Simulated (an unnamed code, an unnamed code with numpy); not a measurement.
# CdS (Greenockite): photoexcited carriers and the lattice, part 2 of 2

Aim: how do the phonons, stress and gap of CdS (Greenockite) respond when electrons are lifted over the gap?

unnamed code; DFT PBE, scalar-relativistic, plane waves, PAW.

So far, gap on the ground-state mesh (eV): step 2 (the cell as tabulated) 1.20.

The database entry behind the starting cell differs from later determinations by our own check (about 0.35 % long), so it need not match the best structure at ambient conditions.

## 4. Phonons, excited electrons 0 e/cell

The force constants come from forces on displaced atoms.

Input file input.yaml:

```yaml
crystal:
  lattice:
    - [4.1499997542, 0.0, 0.0]
    - [-2.0749998771, 3.5940052129, 0.0]
    - [0.0, 0.0, 6.737]
  atoms:
    - { symbol: Cd, position: [0.3333333333, 0.6666666667, -0.0010301917] }
    - { symbol: Cd, position: [0.6666666667, 0.3333333333, 0.4989698083] }
    - { symbol: S, position: [0.3333333333, 0.6666666667, 0.3760301917] }
    - { symbol: S, position: [0.6666666667, 0.3333333333, 0.8760301917] }
kpoints:
  mp_grid: { grid: [9, 9, 6] }
hamiltonian:
  xc: pbe
scf:
  occupations: { method: fermi_dirac, width: 0.1 }
  n_extra_bands: 10
output:
  eigenvalues: true
phonons:
  method: fd
  supercell: [1, 1, 1]
```

Started as:

```bash
$ dft run input.yaml --threads 4 --pin off --max-ram 8192MiB --backend cpu --events-out ev --progress --plain --runs-dir out
```

Numbers of over 12 decimals in the logs are rounded to 6 here.

Log:

```text
[...]
Crystal: 4 atoms, lattice volume = 100.483 Å³
Basis set: ecut = 420 eV, 1973 PW (Γ), exchange–correlation on 60×60×96 points (8 copies of the dense FFT grid, shifted against one another)
Bands: 36, of which v1, the nominal top of the filled ones, is band 26 counted from 1 (25 counted from 0)
Symmetry: 12 space group operations
k-points: 48 of 486 (time reversal used)
[...]
SCF iter   1: F=—  HF=-18315.638051 eV  |F-HF|=—  |Δ(HF+E_count)|=         —  Δρ=6.28e-4  dr2=4.59e-4  ethr=1.77e-3  ⟨swp⟩=6.6  Hψ=7342  notcnv=0  defer=50
[...]
SCF iter   8: F=-18315.639581 eV  HF=-18315.639581 eV  |F-HF|=5.09e-11  |Δ(HF+E_count)|=  9.90e-10  Δρ=1.70e-7  dr2=3.72e-11  ethr=1.00e-12  ⟨swp⟩=8.9  Hψ=6845  notcnv=0
SCF 1 converged in 8 iterations: F = -18315.639581 eV  dr2 = 3.72e-11
[...]
Symmetry: 2 space group operations
k-points: 140 of 486 (time reversal used)
[...]
SCF iter   7: F=-18315.639562 eV  HF=-18315.639562 eV  |F-HF|=0.00e0  |Δ(HF+E_count)|=  5.09e-11  Δρ=2.92e-8  dr2=1.17e-12  ethr=1.00e-12  ⟨swp⟩=5.0  Hψ=17478  notcnv=0
SCF 2 converged in 7 iterations: F = -18315.639562 eV  dr2 = 1.17e-12
[...]
SCF iter   5: F=-18315.639561 eV  HF=-18315.639561 eV  |F-HF|=7.28e-12  |Δ(HF+E_count)|=  1.46e-11  Δρ=6.47e-8  dr2=2.28e-12  ethr=1.00e-12  ⟨swp⟩=5.0  Hψ=17684  notcnv=0
SCF 3 converged in 5 iterations: F = -18315.639561 eV  dr2 = 2.28e-12
[...]
SCF iter   8: F=-18315.639563 eV  HF=-18315.639563 eV  |F-HF|=0.00e0  |Δ(HF+E_count)|=  3.27e-11  Δρ=3.48e-8  dr2=1.71e-12  ethr=1.00e-12  ⟨swp⟩=5.0  Hψ=17922  notcnv=0
SCF 4 converged in 8 iterations: F = -18315.639563 eV  dr2 = 1.71e-12
[...]
SCF iter   5: F=-18315.639565 eV  HF=-18315.639565 eV  |F-HF|=7.28e-12  |Δ(HF+E_count)|=  1.46e-11  Δρ=3.55e-8  dr2=1.29e-12  ethr=1.00e-12  ⟨swp⟩=5.0  Hψ=17603  notcnv=0
SCF 5 converged in 5 iterations: F = -18315.639565 eV  dr2 = 1.29e-12
SCF converged after 8 iterations
Free energy (F): -18315.639581 eV
[...]
Internal energy: -18315.639514 eV  (E = F + TS)
E sigma→0 (E₀):  -18315.639548 eV
Entropy (-TS):   -0.000066 eV (-0.017 meV/atom)
Fermi energy:    7.470400 eV
[...]
--- Forces (eV/Å), atoms counted from 1 ---
  atom   1  Cd    -0.00000000    -0.00000000    -0.00057734
  atom   2  Cd     0.00000000     0.00000000    -0.00057734
  atom   3  S     -0.00000000    -0.00000000     0.00057827
  atom   4  S     -0.00000000     0.00000000     0.00057827
  max |Σ_I F_I| component: 1.86e-6 eV/Å
--- Band table (eV; the first three rows and the last of 48) ---
  k-point 0: bands = [... 22 lower, 5.9852, 6.6918, 6.7289, 6.7289, 7.9291, 9.5010, 13.1894, 13.1894, ... 6 higher]
  k-point 1: bands = [... 22 lower, 6.0320, 6.1480, 6.6757, 6.6757, 8.4349, 9.5384, 13.2170, 13.2170, ... 6 higher]
  k-point 2: bands = [... 22 lower, 6.1618, 6.1618, 6.5331, 6.5331, 9.1503, 9.6125, 12.8524, 13.3217, ... 6 higher]
  k-point 47: bands = [... 22 lower, 4.3442, 4.3442, 5.6402, 5.6402, 11.1228, 11.1228, 12.8435, 12.8435, ... 6 higher]
--- Phonons: 4 displaced members + reference (amplitude 0.0025 Å, Σ member SCF iterations 25) ---
  symmetry images taken by strict's conditions (phonons.symmetry_images: auto; settled by no image being taken that strict refuses)
  ASR residual: 3.691e-4 → 0.000e0 eV/Å²; symmetrization residual: 5.080e-5 eV/Å²
  largest component of a force at the reference: 5.8e-4 eV/Å
  ASR residual per site (eV/Å²): 3.69e-4 3.69e-4 1.51e-4 1.51e-4
  Γ frequencies (cm⁻¹): 0.00 0.00 0.00 39.72 39.72 132.43 226.56 234.11 234.11 247.46 247.46 294.80
  density of states and harmonic sums: on the 17×17×9 q-mesh, interpolated from the force constants of a 1×1×1 supercell (no non-analytic term)
  largest difference from the sums on the solved wave vectors: F 4.61e-1 eV, S 7.20e-4 and C_V 2.58e-4 eV/K
  zero-point energy: 0.121668 eV/cell   skipped modes (ω ≤ 0): 3   left out of the sums: 9.61e-5 of the cell's modes: C_V's classical limit lies that fraction below 3 k_B per atom; for a crystal, a wire or a layer, F and S can be off by more, and a phonons.interpolated_qmesh denser along its periods is the remedy for the sampling
```

Wall time 30 s (4 threads of Arm Neoverse V2, shared host); peak memory 0.69 GiB.

Numbers from this step:

```yaml
point_group: 6mm
```

## 5. Self-consistent run, excited carriers

input.yaml, as its differences from that of step 4:

```diff
@@ -15,8 +15,8 @@
 scf:
-  occupations: { method: fermi_dirac, width: 0.1 }
+  occupations: { method: fermi_dirac, width: 0.1, conduction_electrons: 0.08 }
   n_extra_bands: 10
 output:
+  forces: true
+  stress: true
   eigenvalues: true
-phonons:
-  method: fd
-  supercell: [1, 1, 1]
+  populations: true
```

Log:

```text
[...]
Crystal: 4 atoms, lattice volume = 100.483 Å³
Basis set: ecut = 420 eV, 1973 PW (Γ), exchange–correlation on 60×60×96 points (8 copies of the dense FFT grid, shifted against one another)
Bands: 37, of which v1, the nominal top of the filled ones, is band 26 counted from 1 (25 counted from 0)
Symmetry: 12 space group operations
[...]
k-point 2: bands = [... 22 lower, 6.1375, 6.1375, 6.5078, 6.5078, 9.1317, 9.5987, 12.8396, 13.3114, ... 7 higher]
  k-point 47: bands = [... 22 lower, 4.3239, 4.3239, 5.6186, 5.6186, 11.1114, 11.1114, 12.8217, 12.8217, ... 7 higher]
--- Löwdin populations: 4 sites ---
  site symbol       q [e]
     0     Cd     18.7454
     1     Cd     18.7454
     2      S      7.0640
     3      S      7.0640
  spilling = 0.007331 (of n_electrons = 52.000000)
[key lines of the parts left out:]
SCF converged after 7 iterations
Free energy (F): -18315.488496 eV
Fermi energy:    7.833476 (holes 6.651208, electrons 9.015744) eV
P = ⅓ Tr σ = 2.4275 GPa (24.275 kbar)
```

Wall time 4.7 s (4 threads); peak memory 0.43 GiB; 18 s of CPU time.

## 6. Phonons, excited electrons 0.08 e/cell

input.yaml, as its differences from that of step 5:

```diff
@@ -18,5 +18,5 @@
 output:
-  forces: true
-  stress: true
   eigenvalues: true
-  populations: true
+phonons:
+  method: fd
+  supercell: [1, 1, 1]
```

Log:

```text
[...]
Crystal: 4 atoms, lattice volume = 100.483 Å³
Basis set: ecut = 420 eV, 1973 PW (Γ), exchange–correlation on 60×60×96 points (8 copies of the dense FFT grid, shifted against one another)
Bands: 37, of which v1, the nominal top of the filled ones, is band 26 counted from 1 (25 counted from 0)
Symmetry: 12 space group operations
k-points: 48 of 486 (time reversal used)
[...]
k-point 2: bands = [... 22 lower, 6.1375, 6.1375, 6.5079, 6.5079, 9.1317, 9.5987, 12.8396, 13.3114, ... 7 higher]
  k-point 47: bands = [... 22 lower, 4.3239, 4.3239, 5.6186, 5.6186, 11.1113, 11.1113, 12.8218, 12.8218, ... 7 higher]
[...]
ASR residual: 2.594e-4 → 0.000e0 eV/Å²; symmetrization residual: 3.794e-4 eV/Å²
  largest component of a force at the reference: 7.0e-3 eV/Å
  ASR residual per site (eV/Å²): 2.59e-4 2.59e-4 1.32e-4 1.32e-4
[...]
[key lines of the parts left out:]
SCF converged after 9 iterations
Free energy (F): -18315.488496 eV
Fermi energy:    7.833487 (holes 6.651217, electrons 9.015758) eV
```

Wall time 33 s (4 threads); peak memory 0.68 GiB.

## 7. Self-consistent run, excited carriers

input.yaml, the sections that differ from step 6:

```yaml
scf:
  occupations: { method: fermi_dirac, width: 0.1, conduction_electrons: 0.24 }
  n_extra_bands: 10
output:
  forces: true
  stress: true
  eigenvalues: true
  populations: true
# crystal, kpoints, hamiltonian: as in step 6
# phonons: removed
```

Log:

```text
[...]
Crystal: 4 atoms, lattice volume = 100.483 Å³
Basis set: ecut = 420 eV, 1973 PW (Γ), exchange–correlation on 60×60×96 points (8 copies of the dense FFT grid, shifted against one another)
Bands: 37, of which v1, the nominal top of the filled ones, is band 26 counted from 1 (25 counted from 0)
Symmetry: 12 space group operations
[...]
k-point 2: bands = [... 22 lower, 6.0916, 6.0916, 6.4602, 6.4602, 9.0976, 9.5737, 12.8156, 13.2927, ... 7 higher]
  k-point 47: bands = [... 22 lower, 4.2862, 4.2862, 5.5760, 5.5760, 11.0892, 11.0892, 12.7846, 12.7846, ... 7 higher]
--- Löwdin populations: 4 sites ---
  site symbol       q [e]
     0     Cd     18.7795
     1     Cd     18.7795
     2      S      7.0295
     3      S      7.0295
  spilling = 0.007347 (of n_electrons = 52.000000)
[key lines of the parts left out:]
SCF converged after 7 iterations
Free energy (F): -18315.036934 eV
Fermi energy:    7.975775 (holes 6.424880, electrons 9.526671) eV
P = ⅓ Tr σ = 3.2126 GPa (32.126 kbar)
```

Wall time 4.7 s (4 threads); peak memory 0.43 GiB.

## 8. Phonons, excited electrons 0.24 e/cell

input.yaml, as its differences from that of step 7:

```diff
@@ -18,5 +18,5 @@
 output:
-  forces: true
-  stress: true
   eigenvalues: true
-  populations: true
+phonons:
+  method: fd
+  supercell: [1, 1, 1]
```

Log:

```text
[...]
Crystal: 4 atoms, lattice volume = 100.483 Å³
Basis set: ecut = 420 eV, 1973 PW (Γ), exchange–correlation on 60×60×96 points (8 copies of the dense FFT grid, shifted against one another)
Bands: 37, of which v1, the nominal top of the filled ones, is band 26 counted from 1 (25 counted from 0)
Symmetry: 12 space group operations
k-points: 48 of 486 (time reversal used)
[...]
k-point 2: bands = [... 22 lower, 6.0916, 6.0916, 6.4602, 6.4602, 9.0977, 9.5737, 12.8156, 13.2927, ... 7 higher]
  k-point 47: bands = [... 22 lower, 4.2862, 4.2862, 5.5760, 5.5760, 11.0892, 11.0892, 12.7846, 12.7846, ... 7 higher]
[...]
ASR residual: 3.116e-4 → 0.000e0 eV/Å²; symmetrization residual: 2.177e-4 eV/Å²
  largest component of a force at the reference: 1.2e-2 eV/Å
  ASR residual per site (eV/Å²): 3.12e-4 3.12e-4 1.63e-4 1.63e-4
[...]
[key lines of the parts left out:]
SCF converged after 9 iterations
Free energy (F): -18315.036935 eV
Fermi energy:    7.975785 (holes 6.424883, electrons 9.526686) eV
```

The job ended after 34 s (4 threads; peak memory 0.68 GiB).

## 9. Self-consistent run, excited carriers

input.yaml, the sections that differ from step 8:

```yaml
scf:
  occupations: { method: fermi_dirac, width: 0.1, conduction_electrons: 0.6 }
  n_extra_bands: 10
output:
  forces: true
  stress: true
  eigenvalues: true
  populations: true
# crystal, kpoints, hamiltonian: as in step 8
# phonons: removed
```

Log:

```text
[...]
Crystal: 4 atoms, lattice volume = 100.483 Å³
Basis set: ecut = 420 eV, 1973 PW (Γ), exchange–correlation on 60×60×96 points (8 copies of the dense FFT grid, shifted against one another)
Bands: 37, of which v1, the nominal top of the filled ones, is band 26 counted from 1 (25 counted from 0)
Symmetry: 12 space group operations
[...]
k-point 2: bands = [... 22 lower, 5.9814, 5.9814, 6.3459, 6.3459, 9.0218, 9.5197, 12.7629, 13.2519, ... 7 higher]
  k-point 47: bands = [... 22 lower, 4.1978, 4.1978, 5.4717, 5.4717, 11.0385, 11.0385, 12.7103, 12.7103, ... 7 higher]
--- Löwdin populations: 4 sites ---
  site symbol       q [e]
     0     Cd     18.8495
     1     Cd     18.8495
     2      S      6.9420
     3      S      6.9420
  spilling = 0.008018 (of n_electrons = 52.000000)
[key lines of the parts left out:]
SCF converged after 8 iterations
Free energy (F): -18313.770918 eV
Fermi energy:    8.003905 (holes 6.099766, electrons 9.908044) eV
P = ⅓ Tr σ = 4.9202 GPa (49.202 kbar)
```

Elapsed: 4.7 s, on 4 threads; peak memory 0.43 GiB.

## 10. Phonons, excited electrons 0.6 e/cell

input.yaml, as its differences from that of step 9:

```diff
@@ -18,5 +18,5 @@
 output:
-  forces: true
-  stress: true
   eigenvalues: true
-  populations: true
+phonons:
+  method: fd
+  supercell: [1, 1, 1]
```

Log:

```text
[...]
Crystal: 4 atoms, lattice volume = 100.483 Å³
Basis set: ecut = 420 eV, 1973 PW (Γ), exchange–correlation on 60×60×96 points (8 copies of the dense FFT grid, shifted against one another)
Bands: 37, of which v1, the nominal top of the filled ones, is band 26 counted from 1 (25 counted from 0)
Symmetry: 12 space group operations
k-points: 48 of 486 (time reversal used)
[...]
k-point 2: bands = [... 22 lower, 5.9814, 5.9814, 6.3459, 6.3459, 9.0218, 9.5197, 12.7629, 13.2518, ... 7 higher]
  k-point 47: bands = [... 22 lower, 4.1978, 4.1978, 5.4716, 5.4716, 11.0384, 11.0384, 12.7102, 12.7102, ... 7 higher]
[...]
ASR residual: 4.208e-4 → 0.000e0 eV/Å²; symmetrization residual: 2.433e-4 eV/Å²
  largest component of a force at the reference: 9.0e-3 eV/Å
  ASR residual per site (eV/Å²): 4.21e-4 4.21e-4 1.42e-4 1.42e-4
[...]
[key lines of the parts left out:]
SCF converged after 11 iterations
Free energy (F): -18313.770918 eV
Fermi energy:    8.003870 (holes 6.099734, electrons 9.908006) eV
```

The job ended after 35 s (4 threads; peak memory 0.69 GiB; 2.3 min of CPU time).

## 11. The series

This step: DFT PBE, scalar-relativistic, plane waves, PAW (unnamed code with numpy post-processing).

At the cell of the ground state; adiabatic phonons, no LO-TO term. Series, by row:

| x electrons a cell held in the conduction bands (e/cell) | carriers (cm^-3) | pressure change (GPa) | gap between the band sets (eV) | Fermi level - valence top (eV) | largest force component (eV/Å) | highest Γ mode (cm⁻¹) | lowest optical Γ mode (cm⁻¹) | lowest mode off Γ (cm⁻¹) |
| --- | --- | --- | --- | --- | --- | --- | --- | --- |
| 0 | 0 | 0.001 | 1.2 | - | 6.00e-4 | 294.8 | 39.7 | - |
| 0.08 | 7.96e20 | 0.359 | 1.21 | - | 0.007 | 289.8 | 38.3 | - |
| 0.24 | 2.39e21 | 1.144 | 1.228 | - | 0.0117 | 277.9 | 34.8 | - |
| 0.6 | 5.97e21 | 2.852 | 1.282 | - | 0.009 | 241.8 | 23.5 | - |

Frequency against x electrons a cell held in the conduction bands:

```
x electrons a cell held in the conduction bands (e/cell)  highest Γ mode (cm⁻¹)  lowest optical Γ mode (cm⁻¹)
                                                   0.000                    295                          39.7
                                                   0.080                    290                          38.3
                                                   0.240                    278                          34.8
                                                   0.600                    242                          23.5
```

## 12. Outcome

| Property | Result |
| --- | --- |
| x electrons a cell held in the conduction bands (e/cell), first and last | 0 and 0.6 |
| carriers (cm^-3), first and last | 0 and 5.97e21 |
| pressure change (GPa), first and last | 0.001 and 2.852 |
| gap between the band sets (eV), first and last | 1.200 and 1.282 |
| largest force component (eV/Å), first and last | 6.00e-4 and 0.009 |
| highest Γ mode (cm⁻¹), first and last | 294.8 and 241.8 |
| lowest optical Γ mode (cm⁻¹), first and last | 39.7 and 23.5 |

With 0.6 excited electrons a cell the highest zone-centre frequency falls by 18.0 %. The highest zone-centre frequency goes from 295 to 242 cm⁻¹ at the last point. At the last point the carriers raise the mean pressure on the clamped cell by 2.9 GPa. Frequencies are ranked by size, not followed by pattern, so where modes cross a single mode can soften far more than these figures show. In the members of the series only the zone centre was solved for the phonons. The ions stay at their ground-state places. The gap column is the Kohn–Sham value and leaves out the change in screened exchange among the carriers. Electrons and holes keep separate Fermi levels, as after a light pulse and before recombination. Spin–orbit coupling is left out, which can shift and split bands of the heavier elements.

[Launcher and loader lines and one remark on files are left out of these logs.]

[Logs are printed without paths, hosts, clocks, repeated set-up lines and the standing remarks that a program may print on its own settings, such as how far it seeks lower states.]

[Hosts, paths, dates, database ids (printed as entryN), source tags and the programs' standing remarks are cut or masked in the printed files.]
